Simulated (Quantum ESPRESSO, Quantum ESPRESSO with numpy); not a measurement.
**RbCl: deformation potentials from strained cells**

Aim: how do the band edges of RbCl move and split under small strains? The cell was relaxed beforehand at this level; its volume lies 11.1 % under that of the starting entry.

Program: Quantum ESPRESSO 7.5. Level of theory: DFT LDA, scalar-relativistic, plane waves, PseudoDojo stringent norm-conserving pseudopotentials. Results are calculated unless marked as measured.

Report form: the programs' logs are mostly left out.

## Step 1: The structure

The structure is cubic, space group Pm-3m (No. 221). The conventional cell has a = 3.785 Å, b = 3.785 Å, c = 3.785 Å, α = 90.00°, β = 90.00°, γ = 90.00°. Nearest to Rb lie 8 Cl at 3.28 Å. Cl has 8 Rb at 3.28 Å nearest. Farther neighbours and most contacts between anions are not listed.

## Step 2: Ground state

The self-consistent density of the unstrained cell, on which its band runs build.

Contents of scf.in:

```
 &control
    calculation='scf',
    prefix='x',
    outdir='./tmp',
    pseudo_dir='./pseudo',
    tprnfor=.true.,
    tstress=.true.,
 /
 &system
    ibrav=0,
    nat=2,
    ntyp=2,
    ecutwfc=56.0,
    occupations='fixed',
    nbnd=10,
 /
 &electrons
    conv_thr=1.0d-12,
    mixing_beta=0.7,
    electron_maxstep=100,
 /
ATOMIC_SPECIES
 Rb     85.4678  Rb.upf
 Cl     35.4500  Cl.upf
CELL_PARAMETERS angstrom
     3.784861856    0.000000000    0.000000000
     0.000000000    3.784861856    0.000000000
     0.000000000    0.000000000    3.784861856
ATOMIC_POSITIONS crystal
 Rb     0.000000000   0.000000000   0.000000000
 Cl     0.500000000   0.500000000   0.500000000
K_POINTS automatic
 6 6 6 0 0 0
```

On the command line:

```sh
$ OMP_NUM_THREADS=1 mpirun -n 4 pw.x -nk 4 -in scf.in > scf.out
```

It took 2.6 s on 4 MPI ranks of Arm Neoverse V2, shared host; peak memory 0.08 GiB; 10 s of CPU time.

Numbers from this step:

```yaml
free_energy: -1187.8449 eV
energy_per_atom: -593.9225 eV
volume_per_atom: 27.11 Å³
pressure: -0.019 GPa
gap_on_the_ground_state_mesh: 5.101 eV
```

At this level the gap is 5.10 eV on the k-mesh of the self-consistent run, which can miss the band edges.

## Step 3: Curvature at the band edges

Central differences along 13 directions give the curvature at each extremum. Two step lengths are used, which the caption names.

Contents of bands.in:

```
 &control
  verbosity = 'high'
    calculation='bands',
    prefix='x',
    outdir='./tmp',
    pseudo_dir='./pseudo',
 /
 &system
  nbnd = 16
    ibrav=0,
    nat=2,
    ntyp=2,
    ecutwfc=56.0,
    occupations='fixed',
 /
 &electrons
  diago_full_acc = .true.
  diago_thr_init = 1.0d-9
    conv_thr=1.0d-12,
    mixing_beta=0.7,
    electron_maxstep=100,
 /
ATOMIC_SPECIES
 Rb     85.4678  Rb.upf
 Cl     35.4500  Cl.upf
CELL_PARAMETERS angstrom
     3.784861856    0.000000000    0.000000000
     0.000000000    3.784861856    0.000000000
     0.000000000    0.000000000    3.784861856
ATOMIC_POSITIONS crystal
 Rb     0.000000000   0.000000000   0.000000000
 Cl     0.500000000   0.500000000   0.500000000
K_POINTS crystal
 212
   0.000000000  0.000000000  0.000000000 1
   0.004819036  0.000000000  0.000000000 1
   0.000000000  0.004819036  0.000000000 1
   0.000000000  0.000000000  0.004819036 1
   0.003407573  0.003407573  0.000000000 1
   0.003407573 -0.003407573  0.000000000 1
   0.003407573  0.000000000  0.003407573 1
   0.003407573  0.000000000 -0.003407573 1
      [... 204 more points cut here ...]
```

On the command line:

```sh
$ OMP_NUM_THREADS=1 mpirun -n 4 pw.x -nk 4 -in bands.in > bands.out
```

The job ended after 16 s (4 MPI ranks; peak memory 0.08 GiB; 65 s of CPU time).

This step gave:

| Item | Value |
| --- | --- |
| gap | 5.101 eV |
| least direct gap at the extrema | 5.174 eV |

Principal masses from central differences at 0.008 and 0.03 1/Å; none where several bands meet, where no mass tensor could be fitted or where the gap at the point is too small for a parabola; 0.04 and 0.08 1/Å away from Γ, extrapolated to zero step, since the plane-wave count jumps with k. Band extrema:

```csv
band,point,k1,k2,k3,valleys in the zone,degeneracy,E - E_VBM (eV),direct gap there (eV),m1 (m_e),m2 (m_e),m3 (m_e),DOS mass of one valley (m_e),conductivity mass (m_e),non-parabolicity (1/eV)
conduction,Γ,0,0,0,1,1,5.101,5.174,0.336,0.336,0.336,0.336,0.336,-
conduction,M,0,-0.5,-0.5,3,1,5.944,5.944,0.378,0.603,0.603,0.516,0.503,-
valence,M,0,-0.5,-0.5,3,1,0,5.944,0.515,3.67,3.67,1.91,1.21,-
valence,Γ,0,0,0,1,3,-0.0728,5.174,-,-,-,-,-,-
```

The refined gap is 5.101 eV, within a few meV of the value on the ground-state mesh.

## Step 4: Ground state of the strained cell: uniform, +1 %

Uniform scaling of the cell gives the volume potentials and the stiffness against it.

The cell differs from the one that the last finished run ended in (a 3.785 → 3.823 Å, b 3.785 → 3.823 Å, c 3.785 → 3.823 Å).

scf.in: that of step 2 with these lines changed.

```diff
@@ -17,3 +17,3 @@
  &electrons
-    conv_thr=1.0d-12,
+    conv_thr=1.0d-10,
     mixing_beta=0.7,
@@ -25,5 +25,5 @@
 CELL_PARAMETERS angstrom
-     3.784861856    0.000000000    0.000000000
-     0.000000000    3.784861856    0.000000000
-     0.000000000    0.000000000    3.784861856
+     3.822710475    0.000000000    0.000000000
+     0.000000000    3.822710475    0.000000000
+     0.000000000    0.000000000    3.822710475
 ATOMIC_POSITIONS crystal
@@ -32,2 +32,2 @@
 K_POINTS automatic
- 6 6 6 0 0 0
+ 4 4 4 0 0 0
```

On the command line:

```sh
$ OMP_NUM_THREADS=1 mpirun -n 4 pw.x -nk 4 -in scf.in > scf.out
```

Run time: 1.9 s. Hardware: 4 MPI ranks; peak memory 0.3 GiB; 7.1 s of CPU time.

A gap read on the k-mesh alone can miss the band edges.

## Step 5: Strained cell: uniform, +1 %

The levels at the band extrema in this cell.

Contents of bands.in:

```
 &control
  verbosity = 'high'
    calculation='bands',
    prefix='x',
    outdir='./tmp',
    pseudo_dir='./pseudo',
 /
 &system
  nbnd = 14
    ibrav=0,
    nat=2,
    ntyp=2,
    ecutwfc=56.0,
    occupations='fixed',
 /
 &electrons
  diago_full_acc = .true.
  diago_thr_init = 1.0d-9
    conv_thr=1.0d-10,
    mixing_beta=0.7,
    electron_maxstep=100,
 /
ATOMIC_SPECIES
 Rb     85.4678  Rb.upf
 Cl     35.4500  Cl.upf
CELL_PARAMETERS angstrom
     3.822710475    0.000000000    0.000000000
     0.000000000    3.822710475    0.000000000
     0.000000000    0.000000000    3.822710475
ATOMIC_POSITIONS crystal
 Rb     0.000000000   0.000000000   0.000000000
 Cl     0.500000000   0.500000000   0.500000000
K_POINTS crystal
 4
   0.000000000  0.000000000  0.000000000 1
   0.000000000  0.500000000  0.500000000 1
   0.500000000  0.000000000  0.500000000 1
   0.500000000  0.500000000  0.000000000 1
```

On the command line:

```sh
$ OMP_NUM_THREADS=1 mpirun -n 4 pw.x -nk 4 -in bands.in > bands.out
```

The job ended after 0.98 s (4 MPI ranks; peak memory 0.3 GiB).

From the highest filled level of the list; bands 1 to 8 are filled. Levels at the listed points:

```csv
k1,k2,k3,band 6 (eV),band 7 (eV),band 8 (eV),band 9 (eV),band 10 (eV),band 11 (eV)
0,0,0,-0.0809,-0.0809,-0.0809,4.94,5.84,5.84
0,0.5,0.5,-0.9143,-0.9143,0,5.917,6.754,8.732
0.5,0,0.5,-0.9143,-0.9143,0,5.917,6.754,8.732
0.5,0.5,0,-0.9143,-0.9143,0,5.917,6.754,8.732
```

## Step 6: Ground state of the strained cell: uniform, -1 %

The same strain reversed: the difference of the two runs gives the linear term.

The cell differs from the one that the last finished run ended in (a 3.823 → 3.747 Å, b 3.823 → 3.747 Å, c 3.823 → 3.747 Å).

scf.in: that of step 4 with these lines changed.

```diff
@@ -25,5 +25,5 @@
 CELL_PARAMETERS angstrom
-     3.822710475    0.000000000    0.000000000
-     0.000000000    3.822710475    0.000000000
-     0.000000000    0.000000000    3.822710475
+     3.747013237    0.000000000    0.000000000
+     0.000000000    3.747013237    0.000000000
+     0.000000000    0.000000000    3.747013237
 ATOMIC_POSITIONS crystal
```

On the command line:

```sh
$ OMP_NUM_THREADS=1 mpirun -n 4 pw.x -nk 4 -in scf.in > scf.out
```

Elapsed: 1.9 s, on 4 MPI ranks; peak memory 0.3 GiB; 7.1 s of CPU time.

The run ends at a pressure of 0.88 GPa.

## Step 7: Strained cell: uniform, -1 %

bands.in: that of step 5 with these lines changed.

```diff
@@ -26,5 +26,5 @@
 CELL_PARAMETERS angstrom
-     3.822710475    0.000000000    0.000000000
-     0.000000000    3.822710475    0.000000000
-     0.000000000    0.000000000    3.822710475
+     3.747013237    0.000000000    0.000000000
+     0.000000000    3.747013237    0.000000000
+     0.000000000    0.000000000    3.747013237
 ATOMIC_POSITIONS crystal
```

On the command line:

```sh
$ OMP_NUM_THREADS=1 mpirun -n 4 pw.x -nk 4 -in bands.in > bands.out
```

Wall time 0.97 s (4 MPI ranks); peak memory 0.3 GiB.

From the highest filled level of the list; bands 1 to 8 are filled. Levels at the listed points:

```csv
k1,k2,k3,band 6 (eV),band 7 (eV),band 8 (eV),band 9 (eV),band 10 (eV),band 11 (eV)
0,0,0,-0.0634,-0.0634,-0.0634,5.268,5.76,5.76
0,0.5,0.5,-0.9394,-0.9394,0,5.963,6.831,8.783
0.5,0,0.5,-0.9394,-0.9394,0,5.963,6.831,8.783
0.5,0.5,0,-0.9394,-0.9394,0,5.963,6.831,8.783
```

## Step 8: Ground state of the strained cell: along z, +1 %

A stretch along z lowers the symmetry: it can split degenerate edges and shift valleys on the z axis against those on x and y.

The cell differs from the one that the last finished run ended in (a 3.747 → 3.785 Å, b 3.747 → 3.785 Å, c 3.747 → 3.823 Å).

scf.in: that of step 6 with these lines changed.

```diff
@@ -25,5 +25,5 @@
 CELL_PARAMETERS angstrom
-     3.747013237    0.000000000    0.000000000
-     0.000000000    3.747013237    0.000000000
-     0.000000000    0.000000000    3.747013237
+     3.784861856    0.000000000    0.000000000
+     0.000000000    3.784861856    0.000000000
+     0.000000000    0.000000000    3.822710475
 ATOMIC_POSITIONS crystal
```

On the command line:

```sh
$ OMP_NUM_THREADS=1 mpirun -n 4 pw.x -nk 4 -in scf.in > scf.out
```

Wall time 2.4 s (4 MPI ranks); peak memory 0.3 GiB.

The run ends at a pressure of -0.26 GPa.

## Step 9: Strained cell: along z, +1 %

bands.in: that of step 7 with these lines changed.

```diff
@@ -26,5 +26,5 @@
 CELL_PARAMETERS angstrom
-     3.747013237    0.000000000    0.000000000
-     0.000000000    3.747013237    0.000000000
-     0.000000000    0.000000000    3.747013237
+     3.784861856    0.000000000    0.000000000
+     0.000000000    3.784861856    0.000000000
+     0.000000000    0.000000000    3.822710475
 ATOMIC_POSITIONS crystal
```

On the command line:

```sh
$ OMP_NUM_THREADS=1 mpirun -n 4 pw.x -nk 4 -in bands.in > bands.out
```

Elapsed: 0.97 s, on 4 MPI ranks; peak memory 0.3 GiB; 3.5 s of CPU time.

From the highest filled level of the list; bands 1 to 8 are filled. Levels at the listed points:

```csv
k1,k2,k3,band 6 (eV),band 7 (eV),band 8 (eV),band 9 (eV),band 10 (eV),band 11 (eV)
0,0,0,-0.123,-0.0752,-0.0752,5.027,5.78,5.821
0,0.5,0.5,-0.9498,-0.9239,0,5.911,6.795,8.753
0.5,0,0.5,-0.9498,-0.9239,0,5.911,6.795,8.753
0.5,0.5,0,-0.9445,-0.9445,-0.0456,5.931,6.702,8.657
```

## Step 10: Ground state of the strained cell: along z, -1 %

The opposite sign, so that central differences cancel the even orders.

The cell differs from the one that the last finished run ended in (c 3.823 → 3.747 Å).

scf.in: that of step 8 with these lines changed.

```diff
@@ -27,3 +27,3 @@
      0.000000000    3.784861856    0.000000000
-     0.000000000    0.000000000    3.822710475
+     0.000000000    0.000000000    3.747013237
 ATOMIC_POSITIONS crystal
```

On the command line:

```sh
$ OMP_NUM_THREADS=1 mpirun -n 4 pw.x -nk 4 -in scf.in > scf.out
```

Wall time 2.5 s (4 MPI ranks); peak memory 0.3 GiB; 9.4 s of CPU time.

The run ends at a pressure of 0.28 GPa.

## Step 11: Strained cell: along z, -1 %

bands.in: that of step 9 with these lines changed.

```diff
@@ -28,3 +28,3 @@
      0.000000000    3.784861856    0.000000000
-     0.000000000    0.000000000    3.822710475
+     0.000000000    0.000000000    3.747013237
 ATOMIC_POSITIONS crystal
```

On the command line:

```sh
$ OMP_NUM_THREADS=1 mpirun -n 4 pw.x -nk 4 -in bands.in > bands.out
```

It took 0.98 s on 4 MPI ranks; peak memory 0.3 GiB; 3.6 s of CPU time.

From the highest filled level of the list; bands 1 to 8 are filled. Levels at the listed points:

```csv
k1,k2,k3,band 6 (eV),band 7 (eV),band 8 (eV),band 9 (eV),band 10 (eV),band 11 (eV)
0,0,0,-0.1185,-0.1185,-0.0687,5.12,5.734,5.78
0,0.5,0.5,-0.9812,-0.9536,-0.0477,5.923,6.741,8.674
0.5,0,0.5,-0.9812,-0.9536,-0.0477,5.923,6.741,8.674
0.5,0.5,0,-0.9586,-0.9586,0,5.904,6.838,8.815
```

## Step 12: Ground state of the strained cell: shear along [111], +1 %

A shear along [111] gives the trigonal potential and C44.

The cell differs from the one that the last finished run ended in (c 3.747 → 3.785 Å, α 90.0 → 88.8°, β 90.0 → 88.8°, γ 90.0 → 88.8°).

scf.in: that of step 10 with these lines changed.

```diff
@@ -25,5 +25,5 @@
 CELL_PARAMETERS angstrom
-     3.784861856    0.000000000    0.000000000
-     0.000000000    3.784861856    0.000000000
-     0.000000000    0.000000000    3.747013237
+     3.784861856    0.037848619    0.037848619
+     0.037848619    3.784861856    0.037848619
+     0.037848619    0.037848619    3.784861856
 ATOMIC_POSITIONS crystal
```

On the command line:

```sh
$ OMP_NUM_THREADS=1 mpirun -n 4 pw.x -nk 4 -in scf.in > scf.out
```

It took 2.1 s on 4 MPI ranks; peak memory 0.3 GiB; 8.1 s of CPU time.

The run ends at a pressure of 0.05 GPa.

## Step 13: Strained cell: shear along [111], +1 %

bands.in: that of step 11 with these lines changed.

```diff
@@ -26,5 +26,5 @@
 CELL_PARAMETERS angstrom
-     3.784861856    0.000000000    0.000000000
-     0.000000000    3.784861856    0.000000000
-     0.000000000    0.000000000    3.747013237
+     3.784861856    0.037848619    0.037848619
+     0.037848619    3.784861856    0.037848619
+     0.037848619    0.037848619    3.784861856
 ATOMIC_POSITIONS crystal
```

On the command line:

```sh
$ OMP_NUM_THREADS=1 mpirun -n 4 pw.x -nk 4 -in bands.in > bands.out
```

Elapsed: 0.97 s, on 4 MPI ranks; peak memory 0.3 GiB; 3.5 s of CPU time.

From the highest filled level of the list; bands 1 to 8 are filled. Levels at the listed points:

```csv
k1,k2,k3,band 6 (eV),band 7 (eV),band 8 (eV),band 9 (eV),band 10 (eV),band 11 (eV)
0,0,0,-0.0743,-0.0718,-0.0718,5.099,5.806,5.806
0,0.5,0.5,-0.9495,-0.9013,0,5.938,6.795,8.759
0.5,0,0.5,-0.9495,-0.9013,0,5.938,6.795,8.759
0.5,0.5,0,-0.9495,-0.9013,0,5.938,6.795,8.759
```

## Step 14: Ground state of the strained cell: shear along [111], -1 %

The cell differs from the one that the last finished run ended in (α 88.8 → 91.1°, β 88.8 → 91.1°, γ 88.8 → 91.1°).

scf.in: that of step 12 with these lines changed.

```diff
@@ -25,5 +25,5 @@
 CELL_PARAMETERS angstrom
-     3.784861856    0.037848619    0.037848619
-     0.037848619    3.784861856    0.037848619
-     0.037848619    0.037848619    3.784861856
+     3.784861856   -0.037848619   -0.037848619
+    -0.037848619    3.784861856   -0.037848619
+    -0.037848619   -0.037848619    3.784861856
 ATOMIC_POSITIONS crystal
```

On the command line:

```sh
$ OMP_NUM_THREADS=1 mpirun -n 4 pw.x -nk 4 -in scf.in > scf.out
```

The job ended after 2.1 s (4 MPI ranks; peak memory 0.3 GiB; 8.2 s of CPU time).

The run ends at a pressure of 0.06 GPa.

## Step 15: Strained cell: shear along [111], -1 %

bands.in: that of step 13 with these lines changed.

```diff
@@ -26,5 +26,5 @@
 CELL_PARAMETERS angstrom
-     3.784861856    0.037848619    0.037848619
-     0.037848619    3.784861856    0.037848619
-     0.037848619    0.037848619    3.784861856
+     3.784861856   -0.037848619   -0.037848619
+    -0.037848619    3.784861856   -0.037848619
+    -0.037848619   -0.037848619    3.784861856
 ATOMIC_POSITIONS crystal
```

On the command line:

```sh
$ OMP_NUM_THREADS=1 mpirun -n 4 pw.x -nk 4 -in bands.in > bands.out
```

It took 0.97 s on 4 MPI ranks; peak memory 0.3 GiB; 3.5 s of CPU time.

From the highest filled level of the list; bands 1 to 8 are filled. Levels at the listed points:

```csv
k1,k2,k3,band 6 (eV),band 7 (eV),band 8 (eV),band 9 (eV),band 10 (eV),band 11 (eV)
0,0,0,-0.0769,-0.0769,-0.0644,5.098,5.805,5.805
0,0.5,0.5,-0.953,-0.8983,0,5.938,6.792,8.748
0.5,0,0.5,-0.953,-0.8983,0,5.938,6.792,8.748
0.5,0.5,0,-0.953,-0.8983,0,5.938,6.792,8.748
```

## Step 16: Deformation potentials

Levels of different cells share no zero. Differences between bands need none; single edges are taken against the potential at the nuclei and a deep semicore band.

This step: DFT LDA, scalar-relativistic, plane waves, PseudoDojo stringent norm-conserving pseudopotentials (Quantum ESPRESSO with numpy post-processing).

This step gave:

- bulk modulus: 27.1 GPa
- conduction volume potential: -3.915 eV, from the deepest semicore band
- valence volume potential: 1.541 eV, from the deepest semicore band
- C11: 53 GPa
- C12: 14 GPa
- C44: 13.5 GPa
- effective acoustic potentials: 3.91 eV, electrons, as the scattering model takes them: the volume part, with a shear part where a uniaxial potential or b and d were obtained; below cubic symmetry the r.m.s. over the strain directions that were run, each counted once
- volume deformation potential of the gap: -5.456 eV, dE_gap/dlnV
- pressure coefficient of the gap: 201.6 meV/GPa

Central differences at +-0.01; hydro per unit volume strain; trig: xy = yz = xz; mean over a degenerate set; potential at the nuclei: smooth potential under a Gaussian of 0.2 Å, mean over atoms; neither reference gives absolute potentials. Deformation, by row:

```csv
strain,band,point,kx (Å⁻¹),ky (Å⁻¹),kz (Å⁻¹),"dE/d(strain), from the electrostatic potential at the nuclei (eV)",the same from the deepest semicore band (eV),lowest branch less the mean (eV),highest branch less the mean (eV)
hydro,conduction,Γ,0,0,0,-4.651,-3.915,-,-
hydro,valence,M,0,-0.83,-0.83,0.805,1.541,-,-
zz,conduction,Γ,0,0,0,-4.639,-3.9,-,-
zz,valence,M,0,-0.83,-0.83,2.355,3.094,-,-
zz,valence,M,-0.83,-0.83,0,-2.307,-1.568,-,-
trig,conduction,Γ,0,0,0,0.036,0.034,-,-
trig,valence,M,0,-0.83,-0.83,-0.011,-0.013,-,-
```

One per cent more volume, by uniform scaling, moves the gap of 5.10 eV by -55 meV.

## Step 17: Results

* bulk modulus: 27.1 GPa
* conduction volume potential: -3.915 eV, from the deepest semicore band
* valence volume potential: 1.541 eV, from the deepest semicore band
* C11: 53 GPa
* C12: 14 GPa
* C44: 13.5 GPa
* effective acoustic potentials: 3.91 eV, electrons, as the scattering model takes them: the volume part, with a shear part where a uniaxial potential or b and d were obtained; below cubic symmetry the r.m.s. over the strain directions that were run, each counted once
* volume deformation potential of the gap: -5.456 eV, dE_gap/dlnV
* pressure coefficient of the gap: 201.6 meV/GPa

**Reading.** The gap changes by -5.46 eV per unit of uniform volume strain, and by 202 meV per GPa of hydrostatic pressure. Uniform shrinking of the cell opens the gap. Differences between bands need no reference. Shifts of a single edge depend on the reference, and neither one used here is absolute. Spin–orbit coupling is left out, which can shift and split bands of the heavier elements.

[Launcher and loader lines and one remark on files are left out of these logs.]

[Logs are printed without paths, hosts, clocks, repeated set-up lines and the standing remarks that a program may print on its own settings, such as how far it seeks lower states.]

[Hosts, paths, dates, database ids (printed as entryN), source tags and the programs' standing remarks are cut or masked in the printed files.]
